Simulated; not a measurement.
# Preparing SiO2 (P3_221) as a host crystal, part 2 of 2

Aim: the runs on the perfect crystal SiO2 (P3_221) that a defect calculation needs first.

Plane-wave PAW DFT, PBEsol; relaxation of the defect-free supercell in its symmetry (the session's first sound run).

So far: Starting point; Defect free supercell relaxed in its symmetry.

## 3. Defect free supercell relaxed from displaced atoms

This step: plane-wave PAW DFT, PBEsol; relaxation of the defect-free supercell from random displacements, a test of the host's stability.

pristine.rattled/input.yaml reads:

```yaml
crystal:
  lattice:
    - [-2.4739933345, 4.2850821529, 5.4412392106]
    - [4.947986669, 0.0, 5.4412392106]
    - [4.947986669, 8.5701643059, 0.0]
  atoms:
    - { symbol: Si, position: [0.4018538219, 0.9314795114, 0.0342602443] }
    - { symbol: Si, position: [0.9018538219, 0.4314795114, 0.2842602443] }
    - { symbol: Si, position: [0.0, 0.0, 0.2648128447] }
    - { symbol: Si, position: [0.5, 0.5, 0.0148128447] }
    - { symbol: Si, position: [0.0981461781, 0.5685204886, 0.450926911] }
    - { symbol: Si, position: [0.5981461781, 0.0685204886, 0.200926911] }
    - { symbol: O, position: [0.067631828, 0.4801746594, 0.3327165688] }
    - { symbol: O, position: [0.567631828, 0.9801746594, 0.0827165688] }
    - { symbol: O, position: [0.0740374276, 0.8071023931, 0.3901773878] }
    - { symbol: O, position: [0.5740374276, 0.3071023931, 0.1401773878] }
    - { symbol: O, position: [0.1800404755, 0.0344326785, 0.116251178] }
    - { symbol: O, position: [0.6800404755, 0.5344326785, 0.366251178] }
    - { symbol: O, position: [0.3199595245, 0.4655673215, 0.473487755] }
    - { symbol: O, position: [0.8199595245, 0.9655673215, 0.223487755] }
    - { symbol: O, position: [0.4259625724, 0.6928976069, 0.0807472981] }
    - { symbol: O, position: [0.9259625724, 0.1928976069, 0.3307472981] }
    - { symbol: O, position: [0.432368172, 0.0198253406, 0.3566198124] }
    - { symbol: O, position: [0.932368172, 0.5198253406, 0.1066198124] }
    - { symbol: Si, position: [0.4018538219, 0.9314795114, 0.5342602443] }
    - { symbol: Si, position: [0.9018538219, 0.4314795114, 0.7842602443] }
    - { symbol: Si, position: [0.0, 0.0, 0.7648128447] }
    - { symbol: Si, position: [0.5, 0.5, 0.5148128447] }
    - { symbol: Si, position: [0.0981461781, 0.5685204886, 0.950926911] }
    - { symbol: Si, position: [0.5981461781, 0.0685204886, 0.700926911] }
    - { symbol: O, position: [0.067631828, 0.4801746594, 0.8327165688] }
    - { symbol: O, position: [0.567631828, 0.9801746594, 0.5827165688] }
    - { symbol: O, position: [0.0740374276, 0.8071023931, 0.8901773878] }
    - { symbol: O, position: [0.5740374276, 0.3071023931, 0.6401773878] }
    - { symbol: O, position: [0.1800404755, 0.0344326785, 0.6162511779] }
    - { symbol: O, position: [0.6800404755, 0.5344326785, 0.866251178] }
    - { symbol: O, position: [0.3199595245, 0.4655673215, 0.973487755] }
    - { symbol: O, position: [0.8199595245, 0.9655673215, 0.723487755] }
    - { symbol: O, position: [0.4259625724, 0.6928976069, 0.5807472981] }
    - { symbol: O, position: [0.9259625724, 0.1928976069, 0.8307472981] }
    - { symbol: O, position: [0.432368172, 0.0198253406, 0.8566198124] }
    - { symbol: O, position: [0.932368172, 0.5198253406, 0.6066198124] }
basis:
  ecutwfc: 420
  xc_grid: 2
hamiltonian:
  xc: pbesol
kpoints:
  mp_grid: { grid: [1, 1, 1] }
scf:
  occupations: { method: fermi_dirac, width: 0.01 }
  max_iter: 100
  lower_state_search: "off"
output:
  forces: true
relax:
  f_tol: 0.015
  max_steps: 120
  random_displacement: { amplitude: 0.06, seed: 87 }
checkpoint:
  write: "../pristine.rattled.run"
  compress: false
  write_wavefunctions: false
  write_every: 100000
```

Run with:

```sh
$ dft run input.yaml --threads 4 --pin off --max-ram 9420MiB --backend cpu --events-out ev --progress --plain --runs-dir out
```

Numbers of over 12 decimals in the logs are rounded to 6 here.

The log of the run:

```text
[...]
Crystal: 36 atoms, lattice volume = 461.472 Å³
Basis set: ecut = 420 eV, 8991 PW (Γ), exchange–correlation on 100×100×144 points (8 copies of the dense FFT grid, shifted against one another)
Bands: 132, of which v1, the nominal top of the filled ones, is band 96 counted from 1 (95 counted from 0)
Symmetry: 1 space group operations
k-points: 1
[...]
SCF iter   1: F=—  HF=-20957.209622 eV  |F-HF|=—  |Δ(HF+E_count)|=         —  Δρ=1.22e-2  dr2=5.14e-1  ethr=1.77e-3  ⟨swp⟩=7.0  Hψ=638  notcnv=0  defer=16
[...]
SCF iter   6: F=-20957.065853 eV  HF=-20957.065850 eV  |F-HF|=3.02e-6  |Δ(HF+E_count)|=   3.44e-5  Δρ=1.63e-5  dr2=1.43e-6  ethr=2.93e-9  ⟨swp⟩=4.0  Hψ=420  notcnv=0
SCF 1 converged in 6 iterations: F = -20957.065853 eV  dr2 = 1.43e-6
[...]
relax step   1: F+E_penalty+E_count = -20957.06585268 eV  Δ(F+E_penalty+E_count) = +0.000e0 eV  max|allowed force component| = 4.077e0 eV/Å  Δτ_max = 0.0000 Å  (6 SCF iters, dr2 threshold 5.63e-6 eV, accepted)
[...]
relax step   2: F+E_penalty+E_count = -20958.29868163 eV  Δ(F+E_penalty+E_count) = -1.233e0 eV  max|allowed force component| = 2.447e0 eV/Å  Δτ_max = 0.0399 Å  (5 SCF iters, dr2 threshold 1.00e-4 eV, accepted)
relax step   3: F+E_penalty+E_count = -20959.19228778 eV  Δ(F+E_penalty+E_count) = -8.936e-1 eV  max|allowed force component| = 9.560e-2 eV/Å  Δτ_max = 0.0653 Å  (6 SCF iters, dr2 threshold 1.00e-4 eV, accepted)
relax step   4: F+E_penalty+E_count = -20959.10421871 eV  Δ(F+E_penalty+E_count) = +8.807e-2 eV  max|allowed force component| = 4.213e-1 eV/Å  Δτ_max = 0.1168 Å  (8 SCF iters, dr2 threshold 5.71e-7 eV, rejected (line search))
relax step   5: F+E_penalty+E_count = -20959.19476058 eV  Δ(F+E_penalty+E_count) = -2.473e-3 eV  max|allowed force component| = 3.682e-2 eV/Å  Δτ_max = 0.0166 Å  (8 SCF iters, accepted)
relax step   6: F+E_penalty+E_count = -20959.19517933 eV  Δ(F+E_penalty+E_count) = -4.188e-4 eV  max|allowed force component| = 1.967e-2 eV/Å  Δτ_max = 0.0334 Å  (7 SCF iters, accepted)
relax step   7: F+E_penalty+E_count = -20959.19552130 eV  Δ(F+E_penalty+E_count) = -3.420e-4 eV  max|allowed force component| = 1.605e-2 eV/Å  Δτ_max = 0.0198 Å  (7 SCF iters, accepted)
relax step   8: F+E_penalty+E_count = -20959.19492754 eV  Δ(F+E_penalty+E_count) = +5.938e-4 eV  max|allowed force component| = 2.268e-2 eV/Å  Δτ_max = 0.0172 Å  (7 SCF iters, rejected (line search))
SCF iter   1: F=—  HF=-20959.196370 eV  |F-HF|=—  |Δ(HF+E_count)|=         —  Δρ=9.74e-4  dr2=3.04e-3  ethr=1.67e-5  ⟨swp⟩=3.0  Hψ=263  notcnv=0  defer=32
[...]
SCF iter   7: F=-20959.195754 eV  HF=-20959.195754 eV  |F-HF|=9.68e-10  |Δ(HF+E_count)|=   2.41e-9  Δρ=1.89e-6  dr2=1.19e-8  ethr=5.21e-11  ⟨swp⟩=4.0  Hψ=400  notcnv=0
SCF 9 converged in 7 iterations: F = -20959.195754 eV  dr2 = 1.19e-8
relax step   9: F+E_penalty+E_count = -20959.19575449 eV  Δ(F+E_penalty+E_count) = -2.332e-4 eV  max|allowed force component| = 7.769e-3 eV/Å  Δτ_max = 0.0059 Å  (7 SCF iters, accepted)
SCF converged after 7 iterations
Free energy (F): -20959.195754 eV
[...]
Internal energy: -20959.195754 eV  (E = F + TS)
E sigma→0 (E₀):  -20959.195754 eV
Fermi energy:    5.067656 eV
[...]
--- Forces (eV/Å), atoms counted from 1 ---
  atom   1  Si    -0.00189688     0.00032112    -0.00043103
  atom   2  Si    -0.00193102     0.00236641    -0.00065425
  atom   3  Si     0.00209264     0.00253104     0.00164147
  atom   4  Si    -0.00010174    -0.00094237    -0.00054701
  atom   5  Si     0.00034487    -0.00119269    -0.00022055
  atom   6  Si     0.00391913    -0.00272077    -0.00287236
  atom   7  O     -0.00023610     0.00203742    -0.00072608
  atom   8  O      0.00173322     0.00005130     0.00162598
  atom   9  O      0.00056654     0.00010972     0.00121544
  atom  10  O      0.00086854    -0.00205021    -0.00091958
  atom  11  O     -0.00008155    -0.00086316     0.00199323
  atom  12  O     -0.00205331    -0.00247349     0.00313257
  atom  13  O      0.00030823     0.00199155     0.00020622
  atom  14  O     -0.00076380     0.00110920     0.00055145
  atom  15  O      0.00238827    -0.00003689     0.00057183
  atom  16  O     -0.00344771    -0.00307478    -0.00016470
  atom  17  O     -0.00257690     0.00073262     0.00118141
  atom  18  O     -0.00110014    -0.00158763     0.00107948
  atom  19  Si     0.00110208    -0.00293914     0.00126392
  atom  20  Si     0.00283879     0.00000371     0.00345377
  atom  21  Si    -0.00096176    -0.00070129    -0.00063337
  atom  22  Si     0.00277948    -0.00042389    -0.00018698
  atom  23  Si    -0.00405237     0.00149707    -0.00231757
  atom  24  Si    -0.00164015     0.00382053    -0.00171040
  atom  25  O     -0.00023227    -0.00203681    -0.00095478
  atom  26  O     -0.00215370     0.00177884     0.00029370
  atom  27  O      0.00428303    -0.00096305     0.00323816
  atom  28  O     -0.00158438    -0.00012467    -0.00002163
  atom  29  O      0.00064204     0.00088942    -0.00045952
  atom  30  O     -0.00272763     0.00045274     0.00122434
  atom  31  O      0.00119057    -0.00004227    -0.00228110
  atom  32  O      0.00495147    -0.00346476    -0.00209315
  atom  33  O      0.00324663     0.00007408    -0.00086675
  atom  34  O     -0.00776861    -0.00071051    -0.00418803
  atom  35  O      0.00108369     0.00498112    -0.00087863
  atom  36  O      0.00097110     0.00160568     0.00045270
  max |Σ_I F_I| component: 5.17e-6 eV/Å
--- Relaxed structure (9 steps of the walk, 7 accepted, 0 SCFs on fresh bases) ---
  F+E_penalty+E_count = -20959.19575449 eV   max|allowed force component| = 7.769e-3 eV/Å
  atoms:
    - { symbol: Si, position: [0.401479, 0.930714, 0.033947] }
    - { symbol: Si, position: [0.901554, 0.430684, 0.283957] }
    - { symbol: Si, position: [-0.000202, -0.001563, 0.264552] }
    - { symbol: Si, position: [0.499893, 0.498486, 0.014450] }
    - { symbol: Si, position: [0.097931, 0.567735, 0.450952] }
    - { symbol: Si, position: [0.597878, 0.067797, 0.200969] }
    - { symbol: O, position: [0.067069, 0.478798, 0.333180] }
    - { symbol: O, position: [0.566942, 0.978680, 0.083327] }
    - { symbol: O, position: [0.076026, 0.806103, 0.389584] }
    - { symbol: O, position: [0.576269, 0.306124, 0.139409] }
    - { symbol: O, position: [0.178852, 0.032318, 0.115395] }
    - { symbol: O, position: [0.678976, 0.532356, 0.365407] }
    - { symbol: O, position: [0.318554, 0.463433, 0.475373] }
    - { symbol: O, position: [0.818422, 0.963345, 0.225501] }
    - { symbol: O, position: [0.425351, 0.692498, 0.078837] }
    - { symbol: O, position: [0.925346, 0.192466, 0.328946] }
    - { symbol: O, position: [0.431460, 0.021458, 0.356610] }
    - { symbol: O, position: [0.931595, 0.521163, 0.106624] }
    - { symbol: Si, position: [0.401500, 0.930842, 0.533942] }
    - { symbol: Si, position: [0.901513, 0.430715, 0.783957] }
    - { symbol: Si, position: [-0.000174, -0.001459, 0.764556] }
    - { symbol: Si, position: [0.499867, 0.498526, 0.514506] }
    - { symbol: Si, position: [0.097890, 0.567795, 0.950970] }
    - { symbol: Si, position: [0.597879, 0.067911, 0.700964] }
    - { symbol: O, position: [0.066991, 0.478792, 0.833251] }
    - { symbol: O, position: [0.566947, 0.978985, 0.583217] }
    - { symbol: O, position: [0.076085, 0.806127, 0.889529] }
    - { symbol: O, position: [0.576017, 0.306277, 0.639622] }
    - { symbol: O, position: [0.178905, 0.032491, 0.615418] }
    - { symbol: O, position: [0.678898, 0.532536, 0.865279] }
    - { symbol: O, position: [0.318525, 0.463407, 0.975378] }
    - { symbol: O, position: [0.818509, 0.963482, 0.725402] }
    - { symbol: O, position: [0.425417, 0.692632, 0.578781] }
    - { symbol: O, position: [0.925250, 0.192518, 0.829025] }
    - { symbol: O, position: [0.431546, 0.021281, 0.856600] }
    - { symbol: O, position: [0.931652, 0.521016, 0.606595] }
```

Run time: 9.5 s. Hardware: 4 threads of Arm Neoverse V2, shared host; peak memory 0.51 GiB.

Relaxation path:

```
step  energy less that of the first step (eV)  largest force component (eV/Å)
   1                                   0.0000                          4.0769
   2                                  -1.2328                          2.4472
   3                                  -2.1264                          0.0956
   4                                  -2.0384                          0.4213
   5                                  -2.1289                          0.0368
   6                                  -2.1293                          0.0197
   7                                  -2.1297                          0.0160
   8                                  -2.1291                          0.0227
   9                                  -2.1299                          0.0078
```

Relaxation steps 4, 8 were tried and not accepted.

The atoms that moved most (Å, from the sites as typed, ahead of the random displacement, the mean shift of all atoms taken out):

```
atom      dx      dy      dz  length
 O14   0.007   0.014  -0.013   0.020
 O32   0.007   0.013  -0.012   0.019
 O31   0.007   0.013  -0.012   0.019
 O13   0.007   0.013  -0.012   0.019
 O17   0.015  -0.001   0.011   0.018
 O10  -0.010   0.006   0.014   0.018
 O35   0.014  -0.001   0.011   0.017
 O33  -0.005  -0.016   0.003   0.017
```

Final coordinates:

```xyz
36
Lattice="-2.4740 4.2851 5.4412 4.9480 0.0000 5.4412 4.9480 8.5702 0.0000" Properties=species:S:1:pos:R:3 pbc="T T T"
Si    3.7799    2.0113    7.2488
Si    1.3056    6.2968    7.2490
Si    1.3018    2.2664   -0.0096
Si    1.3013    2.2659    5.4324
Si    4.7982    4.2844    3.6220
Si   -0.1493    4.2843    3.6221
O     3.8517    3.1428    2.9702
O     3.8522    3.1435    8.4101
O     5.7282    3.6646    4.7999
O     0.7788    3.6641    4.8013
O     0.2884    1.7553    1.1490
O     2.7623    6.0411    6.5911
O     3.8571    5.4391    4.2550
O     3.8576    5.4396    9.6950
O     2.7642    2.4983    6.0825
O     0.2906    6.7843    6.0823
O     0.8032    4.9050    2.4644
O     0.8015    4.9057    7.9048
Si    6.2544    6.2964    7.2496
Si    3.7798   10.5817    7.2490
Si    3.7762    6.5516   -0.0089
Si    3.7758    6.5514    5.4325
Si    7.2727    8.5694    3.6221
Si    2.3252    8.5693    3.6227
O     6.3262    7.4282    2.9697
O     6.3271    7.4277    8.4118
O     8.2018    7.9494    4.8003
O     3.2552    7.9499    4.8008
O     2.7632    6.0409    1.1503
O     5.2368   10.3247    6.5917
O     6.3311    9.7241    4.2547
O     6.3316    9.7242    9.6962
O     5.2385    6.7832    6.0836
O     2.7655   11.0697    6.0820
O     3.2761    9.1904    2.4639
O     3.2745    9.1908    7.9043
```

The relaxation ends 59 meV an atom lower than the displaced start, with a largest force component of 0.0078 eV/Å.

## 4. Host on a dense mesh

This step: plane-wave PAW DFT, PBEsol; single point of the defect-free host, a test of the k-point sampling.

System of this step: SiO2 (P3_221). The structure is trigonal, space group P3_221 (No. 154). Conventional cell: a = 4.948 Å, b = 4.948 Å, c = 5.441 Å, α = 90.00°, β = 90.00°, γ = 120.00°. Nearest to Si lie 4 O at 1.62 Å. Nearest to O lie 2 Si at 1.62 Å. Farther neighbours and most contacts between anions are not listed.

dense/input.yaml reads:

```yaml
crystal:
  lattice:
    - [4.947986669, 0.0, 0.0]
    - [-2.4739933345, 4.2850821529, 0.0]
    - [0.0, 0.0, 5.4412392106]
  atoms:
    - { symbol: Si, position: [0.0, 0.4703743106, 0.3333333333] }
    - { symbol: Si, position: [0.5296256894, 0.5296256894, 0.0] }
    - { symbol: Si, position: [0.4703743106, 0.0, 0.6666666667] }
    - { symbol: O, position: [0.1456077969, 0.7330649655, 0.5478064873] }
    - { symbol: O, position: [0.5874571686, 0.8543922031, 0.8811398207] }
    - { symbol: O, position: [0.2669350345, 0.4125428314, 0.214473154] }
    - { symbol: O, position: [0.4125428314, 0.2669350345, 0.785526846] }
    - { symbol: O, position: [0.8543922031, 0.5874571686, 0.1188601793] }
    - { symbol: O, position: [0.7330649655, 0.1456077969, 0.4521935127] }
basis:
  ecutwfc: 420
  xc_grid: 2
hamiltonian:
  xc: pbesol
kpoints:
  mp_grid: { grid: [7, 7, 5] }
scf:
  occupations: { method: fermi_dirac, width: 0.01 }
  max_iter: 100
  lower_state_search: "off"
checkpoint:
  write: "../dense.run"
  compress: false
  write_wavefunctions: false
  write_every: 100000
```

The log of the run:

```text
[...]
Crystal: 9 atoms, lattice volume = 115.368 Å³
Basis set: ecut = 420 eV, 2221 PW (Γ), exchange–correlation on 72×72×80 points (8 copies of the dense FFT grid, shifted against one another)
Bands: 33, of which v1, the nominal top of the filled ones, is band 24 counted from 1 (23 counted from 0)
Symmetry: 6 space group operations
[...]
k-points: 32 of 245 (time reversal used)
[...]
SCF iter   1: F=—  HF=-5239.876601 eV  |F-HF|=—  |Δ(HF+E_count)|=         —  Δρ=1.20e-2  dr2=1.26e-1  ethr=1.77e-3  ⟨swp⟩=7.0  Hψ=5564  notcnv=0
[...]
SCF iter   3: F=—  HF=-5239.841488 eV  |F-HF|=—  |Δ(HF+E_count)|=   4.44e-4  Δρ=7.64e-4  dr2=4.33e-4  ethr=2.26e-6  ⟨swp⟩=2.1  Hψ=1786  notcnv=0  defer=46
automatic band count: iteration 3 solves 32 bands in place of 33: the levels show a gap, and the empty bands left out lie too high to hold charge; the band table lists the bands solved (type scf.n_extra_bands for more)
SCF iter   4: F=—  HF=-5239.841727 eV  |F-HF|=—  |Δ(HF+E_count)|=   2.40e-4  Δρ=2.48e-4  dr2=5.39e-5  ethr=9.02e-7  ⟨swp⟩=2.8  Hψ=1579  notcnv=0  defer=46
[...]
SCF iter   6: F=-5239.841763 eV  HF=-5239.841763 eV  |F-HF|=7.88e-8  |Δ(HF+E_count)|=   3.66e-6  Δρ=4.34e-6  dr2=2.89e-8  ethr=2.08e-10  ⟨swp⟩=1.6  Hψ=2887  notcnv=0
SCF 1 converged in 6 iterations: F = -5239.841763 eV  dr2 = 2.89e-8
[...]
SCF converged after 6 iterations
Free energy (F): -5239.841763 eV
[...]
Internal energy: -5239.841763 eV  (E = F + TS)
E sigma→0 (E₀):  -5239.841763 eV
Fermi energy:    5.144334 eV
[...]
```

Wall time 2.1 s (4 threads); peak memory 0.39 GiB.

## 5. Defect free supercell at the zone centre

The supercell is run at the zone centre, to see how far that sampling misses the dense mesh.

System of this step: SiO2 (P3_221). Symmetry: P3_221, No. 154, trigonal system. The conventional cell has a = 4.948 Å, b = 4.948 Å, c = 5.441 Å, α = 90.00°, β = 90.00°, γ = 120.00°. Nearest to Si lie 4 O at 1.62 Å. Si has 4 O at 1.62 Å nearest. Nearest to O lie 2 Si at 1.62 Å. Nearest to O lie 2 Si at 1.62 Å. Farther neighbours and most contacts between anions are not listed.

pristine.sampling_gamma/input.yaml, as its differences from pristine.rattled/input.yaml of step 3:

```diff
@@ -53,10 +53,4 @@
   lower_state_search: "off"
-output:
-  forces: true
-relax:
-  f_tol: 0.015
-  max_steps: 120
-  random_displacement: { amplitude: 0.06, seed: 87 }
 checkpoint:
-  write: "../pristine.rattled.run"
+  write: "../pristine.sampling_gamma.run"
   compress: false
```

The log of the run:

```text
[...]
Crystal: 36 atoms, lattice volume = 461.472 Å³
Basis set: ecut = 420 eV, 8991 PW (Γ), exchange–correlation on 100×100×144 points (8 copies of the dense FFT grid, shifted against one another)
Bands: 132, of which v1, the nominal top of the filled ones, is band 96 counted from 1 (95 counted from 0)
Symmetry: 4 space group operations
[...]
k-points: 1
[...]
SCF iter   1: F=—  HF=-20959.326374 eV  |F-HF|=—  |Δ(HF+E_count)|=         —  Δρ=1.19e-2  dr2=4.87e-1  ethr=1.77e-3  ⟨swp⟩=6.0  Hψ=593  notcnv=0  defer=10
[...]
SCF iter   7: F=-20959.189677 eV  HF=-20959.189677 eV  |F-HF|=1.11e-7  |Δ(HF+E_count)|=   3.98e-6  Δρ=4.23e-6  dr2=7.11e-8  ethr=5.21e-11  ⟨swp⟩=1.0  Hψ=311  notcnv=0
SCF 1 converged in 7 iterations: F = -20959.189677 eV  dr2 = 7.11e-8
[...]
SCF converged after 7 iterations
Free energy (F): -20959.189677 eV
[...]
Internal energy: -20959.189677 eV  (E = F + TS)
E sigma→0 (E₀):  -20959.189677 eV
Fermi energy:    5.067739 eV
[...]
```

The job ended after 1 s (4 threads; peak memory 0.5 GiB).

## 6. Summary of results

```yaml
supercell_relaxed_in_its_symmetry_less_the_displaced_and_relaxed_one: 0.000 eV
energy_an_atom_at_the_zone_centre_alone_less_that_on_the_dense_mesh: 0.005 eV
```

**Reading.** Step 3: The energy fell by 2.130 eV from the randomly displaced start; against the sites as typed, O14 ends farthest off, by 0.02 Å, once the mean shift is taken out. The displaced cell ends within 0.01 eV of the symmetric one relaxed in its symmetry, so no lower structure shows in this supercell. All at zero temperature.

[Logs are printed without paths, hosts, clocks, repeated set-up lines and the standing remarks that a program may print on its own settings, such as how far it seeks lower states.]

[Hosts, paths, dates, database ids (printed as entryN), source tags and the programs' standing remarks are cut or masked in the printed files.]

[Runs of the host that timed out are not shown.]

[For some hosts the program warned that the k-mesh of the response run may be too coarse for force constants and the static dielectric constant; such warnings are not always shown.]
